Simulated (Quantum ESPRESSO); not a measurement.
System: Au (Fm-3m), space group Fm-3m.

Symmetry: Fm-3m, No. 225, cubic system. The conventional cell has a = 4.036 Å, b = 4.036 Å, c = 4.036 Å, α = 90.00°, β = 90.00°, γ = 90.00°. Au has 12 Au at 2.85 Å nearest.

```xyz
1
Lattice="0.0000 2.0180 2.0180 2.0180 0.0000 2.0180 2.0180 2.0180 0.0000" Properties=species:S:1:pos:R:3 pbc="T T T"
Au    0.0000    0.0000    0.0000
```

Method: DFT LDA, scalar-relativistic, plane waves, PseudoDojo 0.4.1 norm-conserving pseudopotentials (Quantum ESPRESSO 7.5). Settings: cutoff 870.8 eV, cold occupations, smearing width 0.2721 eV, n Wannier 9, projections Au: s;p;d, frozen window top 2.5 eV over the Fermi level, coarse k mesh 8×8×8, 4×4×4 q-mesh, 12×12×12 k-mesh, fine q mesh 16×16×16, fine mesh 32×32×32, delta width 0.1 eV, window 0.41 eV. The last refinement of the mesh moved the resistivity by 24 %, so it is not converged, and no rank of the meshes against a measured value means much. Spin–orbit coupling is left out, though Au is heavy. The q mesh of ph.x (4×4×4), the k mesh and smearing of the ground state (12×12×12) and EPW's coarse k mesh (8×8×8) were not varied.

Q: What does the calculation give for the a2F against phonon energy?

λ = 2∫α²F(ω)/ω dω weights soft modes most: the lower half of the spectrum holds 37 % of the area but 54 % of λ. Twice the integral of α²F/ω over this curve gives λ = 0.14, half of it from below 9.87 meV. The most distinct maxima of the a2F lie at 8.98, 14.16 and 17.01 meV, the highest at 8.98 meV.

The a2F has structure finer than the step of the table below, so its rows give means over 1 meV, whole bins alone (the curve runs from 0.045 to 22.2 meV). Peaks (meV: height): 9.0: 0.0862, 14.2: 0.053, 17.0: 0.0806.

A2F against phonon energy; means over each step:

phonon energy (meV), a2F and a bar:
```
        1     0.0008 
        2     0.0021 #
        3     0.0049 ##
        4     0.0108 ####
        5     0.0139 #####
        6     0.0211 ########
        7     0.0298 ###########
        8     0.0597 ######################
        9     0.0832 ##############################
       10     0.0741 ###########################
       11     0.0607 ######################
       12     0.0441 ################
       13     0.0391 ##############
       14     0.0493 ##################
       15     0.0330 ############
       16     0.0371 #############
       17     0.0756 ###########################
       18     0.0505 ##################
       19     0.0212 ########
       20     0.0060 ##
       21     0.0002
```

Wall times in the study that this comes from, which may hold more runs than are used here (LDA, Au, 1 atom, cutoff 870.8 eV), all on 8 MPI ranks of Arm Neoverse N1, shared host:

| program | run | k-mesh | q-mesh | fine q-mesh | dense mesh | runs | wall time |
| --- | --- | --- | --- | --- | --- | --- | --- |
| Quantum ESPRESSO's pw.x | cell relaxation | 12×12×12 | – | – | – | 1 | 20 s |
| Quantum ESPRESSO's pw.x | SCF | 12×12×12 | – | – | – | 1 | 6 s |
| Quantum ESPRESSO's ph.x | phonons by linear response | 12×12×12 | 4×4×4 | – | – | 1 | 23 min |
| Quantum ESPRESSO's pw.x | bands at fixed density | – | – | – | – | 1 | 6 s |
| Quantum ESPRESSO's pw.x | states at fixed density | 8×8×8 | – | – | – | 1 | 55 s |
| Quantum ESPRESSO's epw.x | Wannier functions and couplings on the coarse meshes | 8×8×8 | 4×4×4 | – | – | 1 | 12 min |
| Quantum ESPRESSO's epw.x | Eliashberg function and coupling | 8×8×8 | 4×4×4 | 10×10×10 | 20×20×20 | 1 | 73 s |
| Quantum ESPRESSO's epw.x | resistivity from the Boltzmann equation | 8×8×8 | 4×4×4 | 12×12×12 | 24×24×24 | 1 | 5.1 min |
| Quantum ESPRESSO's epw.x | resistivity from the Boltzmann equation (altered settings) | 8×8×8 | 4×4×4 | 16×16×16 | 16×16×16 | 1 | 39 s |
| Quantum ESPRESSO's epw.x | resistivity from the Boltzmann equation | 8×8×8 | 4×4×4 | 16×16×16 | 32×32×32 | 1 | 14 min |
| Quantum ESPRESSO's epw.x | Eliashberg function and coupling | 8×8×8 | 4×4×4 | 16×16×16 | 32×32×32 | 2 | 14 min each |
| Quantum ESPRESSO's epw.x | resistivity from the Boltzmann equation | 8×8×8 | 4×4×4 | 20×20×20 | 40×40×40 | 1 | 28 min |

Each time is that of one step. Some steps read the files of earlier runs, which need not all be listed here.

[The logs of pw.x and epw.x are selected lines.]

[Logs are printed without paths, hosts, clocks, repeated set-up lines and the standing remarks that a program may print on its own settings, such as how far it seeks lower states.]

[Hosts, paths, dates, database ids (printed as entryN), source tags and the programs' standing remarks are cut or masked in the printed files.]
